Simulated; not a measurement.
# ZrO2 (Pca2_1): N_O, q = −1

Wanted: the geometry of N_O at charge −1 in ZrO2 (Pca2_1), and the states that it brings. We take a cell of 96 host atoms with 1 O taken out and 1 N put in.

Main program and level: unnamed code; plane-wave PAW DFT, PBEsol; relaxation and single points of a defect supercell at fixed charge in a uniform background.

### 1. The structure

The cell holds 96 atoms: 32 Zr, 63 O and 1 N. Cell: a = 10.514 Å, b = 11.386 Å, c = 10.141 Å, α = 90.0°, β = 90.0°, γ = 62.5°. It derives from ZrO2 (space group Pca2_1). Nearest the centre at fractional (0.549, 0.535, 0.554): N93 at 0.00 Å, Zr79 at 2.03 Å, Zr77 at 2.15 Å, Zr4 at 2.15 Å, O91 at 2.53 Å, O42 at 2.72 Å, O90 at 2.72 Å, O48 at 2.81 Å. The cell carries charge −1.

Known beforehand: the electronic dielectric constant, (5.41, 5.73, 5.43), and the static one, (22.67, 29.02, 27.41), computed on the host (DFPT, PBEsol).

The cell's shortest repeat is 10.1 Å.

### 2. Relaxation, PBEsol

Each atom starts 0.05 Å or so off its site in a random direction. Forces are taken at one point at (¼, ¼, ¼). The cell holds 1 electron more than the neutral one, with a uniform background that keeps it neutral on the whole.

File qm1.relax/input.yaml:

```yaml
crystal:
  lattice:
    - [5.25687232, 0.0, 0.0]
    - [5.25687232, 10.1001496, 0.0]
    - [0.0, 0.0, 5.07055471]
  atoms:
    - { symbol: Zr, position: [0.16486166, 0.86641349, 0.74732522] }
    - { symbol: Zr, position: [0.66486166, 0.36641349, 0.74732522] }
    - { symbol: Zr, position: [0.39768863, 0.13358651, 0.74732522] }
    - { symbol: Zr, position: [0.89768863, 0.63358651, 0.74732522] }
    - { symbol: Zr, position: [0.33513834, 0.63358651, 0.24732522] }
    - { symbol: Zr, position: [0.83513834, 0.13358651, 0.24732522] }
    - { symbol: Zr, position: [0.10231137, 0.36641349, 0.24732522] }
    - { symbol: Zr, position: [0.60231137, 0.86641349, 0.24732522] }
    - { symbol: O, position: [0.500915, 0.73094175, 0.50007719] }
    - { symbol: O, position: [1.000915, 0.23094175, 0.50007719] }
    - { symbol: O, position: [0.40211746, 0.96502243, 0.60859858] }
    - { symbol: O, position: [0.90211746, 0.46502243, 0.60859858] }
    - { symbol: O, position: [0.33216231, 0.53497757, 0.60859858] }
    - { symbol: O, position: [0.83216231, 0.03497757, 0.60859858] }
    - { symbol: O, position: [0.4627985, 0.26905825, 0.50007719] }
    - { symbol: O, position: [0.9627985, 0.76905825, 0.50007719] }
    - { symbol: O, position: [0.16783769, 0.96502243, 0.10859858] }
    - { symbol: O, position: [0.66783769, 0.46502243, 0.10859858] }
    - { symbol: O, position: [-0.000915, 0.76905825, 7.719e-05] }
    - { symbol: O, position: [0.499085, 0.26905825, 7.719e-05] }
    - { symbol: O, position: [0.09788254, 0.53497757, 0.10859858] }
    - { symbol: O, position: [0.59788254, 0.03497757, 0.10859858] }
    - { symbol: O, position: [0.0372015, 0.23094175, 7.719e-05] }
    - { symbol: O, position: [0.5372015, 0.73094175, 7.719e-05] }
  supercell: [2, 1, 2]
  defects: [{ substitution: { at: 92, symbol: "N" } }]
total_charge: -1
basis:
  ecutwfc: 420
  xc_grid: 2
hamiltonian:
  xc: pbesol
  pseudopotentials: { kind: paw, paw: { folder: soft_1 }, xc_functional: pbe }
kpoints:
  mp_grid: { grid: [1, 1, 1], shift: [0.25, 0.25, 0.25] }
scf:
  occupations: { method: fixed }
  max_iter: 100
output:
  forces: true
  charged_corrections:
    epsilon: [5.41, 5.73, 5.43]
    static_epsilon: [22.67, 29.02, 27.41]
relax:
  f_tol: 0.02
  max_steps: 80
  random_displacement: { amplitude: 0.05, seed: 165 }
checkpoint:
  write: "../qm1.relax.run"
  compress: false
  write_wavefunctions: true
  write_every: 100000
```

Started as:

```
$ dft run input.yaml --threads 8 --pin off --max-ram 22609MiB --backend cpu --events-out ev --progress --plain --runs-dir out
```

Numbers of over 12 decimals in the logs are rounded to 6 here.

What it wrote:

```text
[... repeated set-up lines and file paths are left out, and long positions are rounded to six places ...]
Engine: dft, aarch64-unknown-linux-gnu
Pseudopotentials: kind: paw
Pseudopotential: Zr, paw, valence charge 12, recommended cutoff 420 eV (normal), soft_1/Zr.paw
Pseudopotential: O, paw, valence charge 6, recommended cutoff 420 eV (normal), soft_1/O.paw
Pseudopotential: N, paw, valence charge 5, recommended cutoff 420 eV (normal), soft_1/N.paw
Functional definition: PBEsol
  exchange = pbesol_x
  correlation = pbesol_c
Crystal: 96 atoms, lattice volume = 1076.888 Å³
Basis set: ecut = 420 eV, 21045 PW (Γ), exchange–correlation on 144×160×144 points (8 copies of the dense FFT grid, shifted against one another)
Bands: 480, of which v1, the nominal top of the filled ones, is band 384 counted from 1 (383 counted from 0)
Symmetry: 1 space group operations
k-points: 1
Non-local potential: Zr, projectors of the file, l = 0: 3, l = 1: 2, l = 2: 2, l = 3: 1
Non-local potential: O, projectors of the file, l = 0: 2, l = 1: 2, l = 2: 1
Non-local potential: N, projectors of the file, l = 0: 2, l = 1: 2, l = 2: 1
PAW form: soft (Blöchl's): semilocal exchange-correlation on the pseudo side does not see the compensation charge
PAW frozen core: Zr, regenerated for the run's functional, and the local potential with it (the file was generated under x = pbe(κ = 0.804, μ = 0.219515), c = pbe(β = 0.066725))
PAW frozen core: O, regenerated for the run's functional, and the local potential with it (the file was generated under x = pbe(κ = 0.804, μ = 0.219515), c = pbe(β = 0.066725))
PAW frozen core: N, regenerated for the run's functional, and the local potential with it (the file was generated under x = pbe(κ = 0.804, μ = 0.219515), c = pbe(β = 0.066725))
PAW one-centre angular grid: Zr, 590 points (default); XC on 64 Gauss nodes
PAW one-centre angular grid: O, 110 points (default); XC on 64 Gauss nodes
PAW one-centre angular grid: N, 110 points (default); XC on 64 Gauss nodes
Initial density: superposition of atomic densities (chi_scale 0.1, normalization cell, long waves kept (reshape's long-wave potential 0.17 eV rms))
Initial wavefunctions: pseudopotential atomic-orbital guess
Functional: x = pbesol(κ = 0.804, μ = 0.123457), c = pbesol(β = 0.046)
SCF iter   1: F=—  HF=-167989.925699 eV  |F-HF|=—  |Δ(HF+E_count)|=         —  Δρ=5.73e-2  dr2=3.92e1  ethr=3.10e-3  ⟨swp⟩=4.0  Hψ=1462  notcnv=0  defer=93
preconditioner: auto → Resta (q_TF=auto, 2.579 Å⁻¹)  ε∞=4.2  [insulator: Δε(μ)=3.314 eV  Ē_g=16.760 eV  n_scr=328 (ndim 8)  ℏωp=30.0 eV  f_vac=0.000  ε∞_Penn≈4.2]
SCF iter   2: F=—  HF=-167985.575868 eV  |F-HF|=—  |Δ(HF+E_count)|=    4.35e0  Δρ=3.25e-2  dr2=8.93e0  ethr=3.10e-3  ⟨swp⟩=3.0  Hψ=714  notcnv=0  defer=93
SCF iter   3: F=—  HF=-167985.127476 eV  |F-HF|=—  |Δ(HF+E_count)|=   4.48e-1  Δρ=1.46e-2  dr2=2.98e0  ethr=1.16e-3  ⟨swp⟩=2.0  Hψ=776  notcnv=0  defer=90
SCF iter   4: F=—  HF=-167984.786910 eV  |F-HF|=—  |Δ(HF+E_count)|=   3.41e-1  Δρ=3.53e-3  dr2=1.41e-1  ethr=3.88e-4  ⟨swp⟩=3.0  Hψ=588  notcnv=0  defer=94
SCF iter   5: F=—  HF=-167984.825896 eV  |F-HF|=—  |Δ(HF+E_count)|=   3.90e-2  Δρ=2.02e-3  dr2=3.78e-2  ethr=1.84e-5  ⟨swp⟩=3.0  Hψ=709  notcnv=0  defer=94
SCF iter   6: F=—  HF=-167984.824437 eV  |F-HF|=—  |Δ(HF+E_count)|=   1.46e-3  Δρ=6.23e-4  dr2=3.48e-3  ethr=4.92e-6  ⟨swp⟩=2.0  Hψ=648  notcnv=0  defer=94
SCF iter   7: F=—  HF=-167984.827168 eV  |F-HF|=—  |Δ(HF+E_count)|=   2.73e-3  Δρ=1.57e-4  dr2=2.65e-4  ethr=4.53e-7  ⟨swp⟩=3.0  Hψ=587  notcnv=0  defer=94
SCF iter   8: F=—  HF=-167984.827301 eV  |F-HF|=—  |Δ(HF+E_count)|=   1.33e-4  Δρ=8.56e-5  dr2=7.22e-5  ethr=3.45e-8  ⟨swp⟩=3.0  Hψ=603  notcnv=0  defer=94
SCF iter   9: F=-167984.827294 eV  HF=-167984.827297 eV  |F-HF|=2.85e-6  |Δ(HF+E_count)|=   4.23e-6  Δρ=2.72e-5  dr2=6.67e-6  ethr=1.30e-9  ⟨swp⟩=3.0  Hψ=1481  notcnv=0
SCF 1 converged in 9 iterations: F = -167984.827294 eV  dr2 = 6.67e-6
  greatest PAW one-centre occupation: 0.996 electrons in one spin orbital (limit 2), on the Zr atom at site 73 (counted from 0), in its partial waves of l = 0
relax step   1: F+E_penalty+E_count = -167984.82729380 eV  Δ(F+E_penalty+E_count) = +0.000e0 eV  max|allowed force component| = 1.975e0 eV/Å  Δτ_max = 0.0000 Å  (9 SCF iters, dr2 threshold 1.00e-5 eV, accepted)
[... the SCF cycles and remarks between the steps are left out from here to the last step ...]
relax step   2: F+E_penalty+E_count = -167986.19944231 eV  Δ(F+E_penalty+E_count) = -1.372e0 eV  max|allowed force component| = 9.737e-1 eV/Å  Δτ_max = 0.1866 Å  (6 SCF iters, dr2 threshold 1.00e-4 eV, accepted)
relax step   3: F+E_penalty+E_count = -167986.79062646 eV  Δ(F+E_penalty+E_count) = -5.912e-1 eV  max|allowed force component| = 5.233e-1 eV/Å  Δτ_max = 0.1008 Å  (5 SCF iters, dr2 threshold 5.93e-5 eV, accepted)
relax step   4: F+E_penalty+E_count = -167986.81440276 eV  Δ(F+E_penalty+E_count) = -2.378e-2 eV  max|allowed force component| = 1.741e-1 eV/Å  Δτ_max = 0.0435 Å  (5 SCF iters, dr2 threshold 6.66e-5 eV, accepted)
relax step   5: F+E_penalty+E_count = -167986.81680999 eV  Δ(F+E_penalty+E_count) = -2.407e-3 eV  max|allowed force component| = 3.886e-2 eV/Å  Δτ_max = 0.0147 Å  (5 SCF iters, dr2 threshold 3.36e-6 eV, accepted)
SCF iter   1: F=—  HF=-167986.816077 eV  |F-HF|=—  |Δ(HF+E_count)|=         —  Δρ=2.29e-4  dr2=5.36e-4  ethr=7.65e-7  ⟨swp⟩=5.0  Hψ=905  notcnv=0  defer=94
SCF iter   2: F=—  HF=-167986.815968 eV  |F-HF|=—  |Δ(HF+E_count)|=   1.10e-4  Δρ=1.13e-4  dr2=1.05e-4  ethr=6.98e-8  ⟨swp⟩=2.0  Hψ=705  notcnv=0  defer=89
SCF iter   3: F=—  HF=-167986.815957 eV  |F-HF|=—  |Δ(HF+E_count)|=   1.05e-5  Δρ=4.99e-5  dr2=1.95e-5  ethr=1.36e-8  ⟨swp⟩=2.0  Hψ=649  notcnv=0  defer=89
SCF iter   4: F=—  HF=-167986.817249 eV  |F-HF|=—  |Δ(HF+E_count)|=   1.29e-3  Δρ=1.30e-5  dr2=1.68e-6  ethr=2.53e-9  ⟨swp⟩=2.0  Hψ=642  notcnv=0  defer=89
SCF iter   5: F=—  HF=-167986.817248 eV  |F-HF|=—  |Δ(HF+E_count)|=   7.67e-8  Δρ=3.27e-6  dr2=1.12e-7  ethr=2.19e-10  ⟨swp⟩=2.0  Hψ=584  notcnv=0  defer=89
SCF iter   6: F=-167986.817248 eV  HF=-167986.817249 eV  |F-HF|=2.64e-8  |Δ(HF+E_count)|=   2.46e-8  Δρ=2.10e-6  dr2=3.83e-8  ethr=1.30e-11  ⟨swp⟩=4.0  Hψ=1385  notcnv=0
SCF 6 converged in 6 iterations: F = -167986.817248 eV  dr2 = 3.83e-8
relax step   6: F+E_penalty+E_count = -167986.81724848 eV  Δ(F+E_penalty+E_count) = -4.385e-4 eV  max|allowed force component| = 1.688e-2 eV/Å  Δτ_max = 0.0043 Å  (6 SCF iters, accepted)
NSCF: frozen V_eff on 1 k-points
the band table was solved once a step of the walk had ended and its energy, with any forces and stress, was formed, with the checks that follow a solve (1970 applications of the Hamiltonian). They found nothing against the state; [...]
SCF converged after 6 iterations
Free energy (F): -167986.817248 eV
Harris-Foulkes:  -167986.817249 eV  (|F-HF|=2.64e-8)
Internal energy: -167986.817248 eV  (E = F + TS)
E sigma→0 (E₀):  -167986.817248 eV
Fermi energy:    11.859826 eV
--- Per-component energies (eV) ---
  E_band       = -2393.292305
  E_kinetic    = 20937.670781
  E_local      = -36608.211034  (includes V_loc(G=0)·N_el)
  E_nonlocal   = 5707.700288
  E_hartree    = 12534.589074
  E_xc         = -9501.903683
  E_vxc        = -11721.415345  (∫ρ·V_xc dr)
  E_paw        = -103107.918338  (= ΣΔE_a)
  E_vpaw       = -5778.270094  (= ΣTr[D̂ρ^β])
  E_aug_tail   = 0.049037  (compensation charges beyond the density's cutoff)
  E_ewald      = -57956.347682
  E_core_change = 7.554309  (= ΣΔE_core)
  E_smearing   = -0.000000  (= −TS)
  E_closure    = 0.000000  (closes the sum)
  E_deformation_potential = -21.184948  (in the stress; not in F)
  Σ components = -167986.817248   (vs F -167986.817248, Δ=0.00e0)
--- Forces (eV/Å), atoms counted from 1 ---
  atom   1  Zr     0.00291538     0.00369944    -0.00299327
  atom   2  Zr     0.00563767    -0.00253573    -0.00215994
  [... 1 atom left out ...]
  atom   4  Zr    -0.00003693    -0.01048437    -0.00303128
  [... 37 atoms left out ...]
  atom  42  O     -0.00065702     0.00439846     0.00259398
  [... 5 atoms left out ...]
  atom  48  O     -0.00208753     0.00259929     0.00087134
  [... 12 atoms left out ...]
  atom  61  O      0.00158727     0.00305483    -0.00358729
  [... 15 atoms left out ...]
  atom  77  Zr    -0.00657912    -0.00654242    -0.00542281
  [... 1 atom left out ...]
  atom  79  Zr     0.00113604     0.00399064    -0.00379568
  [... 5 atoms left out ...]
  atom  85  O      0.00093634     0.00089045    -0.00486285
  [... 4 atoms left out ...]
  atom  90  O      0.00012440     0.00211399     0.00311829
  atom  91  O      0.00072995    -0.00224032     0.00185317
  [... 1 atom left out ...]
  atom  93  N      0.00624235     0.00348384     0.00517038
  [... 3 atoms left out ...]
  max |Σ_I F_I| component: 1.17e-5 eV/Å
--- Charged-cell corrections in eV (Makov–Payne, q = -1.000 e, ε = [22.670, 29.020, 27.410]) ---
  F (periodic)     = -167986.817248  (uncorrected; the corrections below are reported, never added to it)
  E_corr1          = +0.076570  (monopole, q²α_M/2ε̄L, of the cell on which ε is isotropic)
  F Makov-Payne    = -167986.740679  (F + E_corr1; no measured alignment; for a localised charge, not one spread in a band: unchecked)
  no potential alignment in this run, which stands beside a crystal: run the host's input off dft write-host-input, and read the two finished runs by dft place-levels (neither reads a slab, a wire or a sheet, whose cell leaves a vacuum)
--- Band table (eV) ---
  k-point 0: bands = ["-36.2702", "-36.2596", "-36.2539", "-36.2493", [... 472 left out ...] "17.9782", "18.0349", "18.0945", "18.1090"]
--- Relaxed structure (6 steps of the walk, 6 accepted, 0 SCFs on fresh bases) ---
  F+E_penalty+E_count = -167986.81724848 eV   max|allowed force component| = 1.688e-2 eV/Å
  atoms:
    - { symbol: Zr, position: [0.082500, 0.865641, 0.373581] }
    - { symbol: Zr, position: [0.332737, 0.366054, 0.374205] }
    [... 1 atom left out ...]
    - { symbol: Zr, position: [0.453785, 0.629280, 0.378895] }
    [... 37 atoms left out ...]
    - { symbol: O, position: [0.331397, 0.463913, 0.554953] }
    [... 5 atoms left out ...]
    - { symbol: O, position: [0.266321, 0.731830, 0.499350] }
    [... 12 atoms left out ...]
    - { symbol: O, position: [0.668035, 0.533517, 0.299110] }
    [... 15 atoms left out ...]
    - { symbol: Zr, position: [0.663891, 0.631817, 0.622187] }
    [... 1 atom left out ...]
    - { symbol: Zr, position: [0.551781, 0.370208, 0.623397] }
    [... 5 atoms left out ...]
    - { symbol: O, position: [0.667967, 0.536927, 0.809444] }
    [... 4 atoms left out ...]
    - { symbol: O, position: [0.838670, 0.464299, 0.554605] }
    - { symbol: O, position: [0.495866, 0.775825, 0.499681] }
    [... 1 atom left out ...]
    - { symbol: N, position: [0.551755, 0.534819, 0.553576] }
    [... 3 atoms left out ...]
```

It took 97 s on 8 threads of Arm Neoverse V2, shared host; peak memory 3.1 GiB.

Step by step:

```csv
step,energy less that of the first step (eV),largest force component (eV/Å)
1,0.0000,1.9750
2,-1.3721,0.9737
3,-1.9633,0.5233
4,-1.9871,0.1741
5,-1.9895,0.0389
6,-1.9900,0.0169
```

The atoms that moved most (Å, from the sites as typed, ahead of the random displacement, the mean shift of all atoms taken out):

```csv
atom,dx,dy,dz,length
O91,-0.005,0.070,-0.009,0.071
Zr4,0.028,-0.042,0.048,0.069
O61,0.011,-0.013,-0.058,0.061
O85,0.028,0.021,0.047,0.059
Zr77,-0.050,-0.016,-0.021,0.056
O92,0.022,-0.046,0.002,0.051
Zr79,0.025,0.040,-0.008,0.048
O90,0.044,-0.006,-0.002,0.045
```

The largest force component ends at 0.0169 eV/Å, within the tolerance of 0.02 eV/Å. The energy fell by 1.99 eV, counted from the randomly displaced start.

Neighbours of N93 at the end:

```csv
atom,distance (Å)
Zr79,2.003
Zr77,2.073
Zr4,2.082
O91,2.586
O90,2.740
O42,2.783
O48,2.850
O61,2.853
O92,2.872
O85,2.873
```

[end of part 1 of 2]

[Logs are printed without paths, hosts, clocks, repeated set-up lines and the standing remarks that a program may print on its own settings, such as how far it seeks lower states.]

[Hosts, paths, dates, database ids (printed as entryN), source tags and the programs' standing remarks are cut or masked in the printed files.]

[A defect's name tells the site on which it was built; relaxed atoms can leave that site.]

[For some hosts the program warned that the k-mesh of the response run may be too coarse for force constants and the static dielectric constant; such warnings are not shown here.]
